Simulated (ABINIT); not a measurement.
## Ta: heat capacity C_V against temperature, fitted and tested on a withheld row

System: Ta, 1 Ta in the cell, space group Im-3m. Cell as run: a = 2.841, b = 2.841, c = 2.841 Å, angles 109.5, 109.5, 109.5°, 1 atoms. From the study “Ta (Im-3m): phonons and their coupling to the electrons”.

Method: DFT PBEsol, scalar-relativistic, plane waves, PseudoDojo norm-conserving pseudopotentials (ABINIT 10.8.3). Settings shared by all rows: cutoff 25 Ha, 12×12×12 k-mesh, nonlocal form Legendre, Gaussian occupations, smearing width 0.01 Ha, 4×4×4 q-mesh, DOS mesh 19×19×19. The electron-phonon coupling of Ta (Im-3m) is intermediate, λ = 0.85 with ω_log = 159 K, which gives an estimated Tc of 6.9 K at μ* = 0.13; the meshes were not tested. The base run prints -0.57 GPa, mostly the error of a finite basis; the relaxation, with a smoothed and higher cutoff, had brought the cell to rest. These are harmonic frequencies at zero temperature: anharmonic shifts and linewidths and thermal expansion are left out. Spin-orbit coupling is left out, which can matter for the heavy elements here.

Harmonic thermodynamic functions per atom, summed over the density of states scaled to three modes an atom; melting is ignored.

The table, with one value held back:

| temperature (K) | heat capacity C_V (J/mol-atom/K) |
| --- | --- |
| 0 | 0.00 |
| 50 | 10.96 |
| 100 | 19.67 |
| 200 | 23.45 |
| 300 | ? |
| 400 | 24.56 |
| 500 | 24.70 |
| 600 | 24.77 |
| 700 | 24.82 |
| 800 | 24.85 |
| 900 | 24.87 |
| 1000 | 24.88 |

**Question.** Fit the rows given and predict the heat capacity C_V at temperature = 300 K.

**Law.** At high temperature the harmonic heat capacity approaches 3R as C_V = 3R (1 − Θ²/20T² + b/T⁴), a parabola in 1/T², with Θ the second-moment Debye temperature. Only rows above 0.85 × 3R are used. In symbols, C_V = c0 + c1 w + c2 w², w = 10⁴/T², with heat capacity C_V in J/mol-atom/K.

**Fit.** Least squares on 8 rows gives c0 = 24.9449, c1 = -6.205 and c2 = 0.90178.

| temperature (K) | w | computed | fit | computed − fit |
| --- | --- | --- | --- | --- |
| 200 | 0.25 | 23.45 | 23.450 | 0.000 |
| 400 | 0.0625 | 24.56 | 24.561 | -0.001 |
| 500 | 0.04 | 24.70 | 24.698 | 0.002 |
| 600 | 0.027778 | 24.77 | 24.773 | -0.003 |
| 700 | 0.020408 | 24.82 | 24.819 | 0.001 |
| 800 | 0.015625 | 24.85 | 24.848 | 0.002 |
| 900 | 0.012346 | 24.87 | 24.868 | 0.002 |
| 1000 | 0.01 | 24.88 | 24.883 | -0.003 |

The intercept, 24.94, stands against 3R = 24.94 J/(mol K). From the linear term, Θ = √(−20 × 10⁴ c1 / c0) = 223 K.

**Prediction.** At temperature = 300 K, w = 0.11111, so the law predicts 24.267 J/mol-atom/K. The computed value is 24.26 J/mol-atom/K, within one unit of its last digit of the prediction. The row lies between fitted rows, so this is an interpolation. The miss is of the size of the rounding of the printed values.

Wall times in the study that this comes from, which may hold more runs than are used here (ABINIT, PBEsol, Ta, 1 atom, k-mesh 12×12×12, cutoff 25 Ha), on shared hosts:

| run | q-mesh | hardware | wall time |
| --- | --- | --- | --- |
| single point | – | 8 MPI ranks of Arm Neoverse V1 | 5.1 s |
| phonons by linear response | 4×4×4 | 8 MPI ranks of Arm Neoverse V1 | 11 min |
| phonon density of states | 4×4×4 | 1 thread of Arm Neoverse V1 | 0.63 s |

Each time is that of one step. Some steps read the files of earlier runs, which need not all be listed here.

[Hosts, paths, dates, database ids (printed as entryN), source tags and the programs' standing remarks are cut or masked in the printed files.]
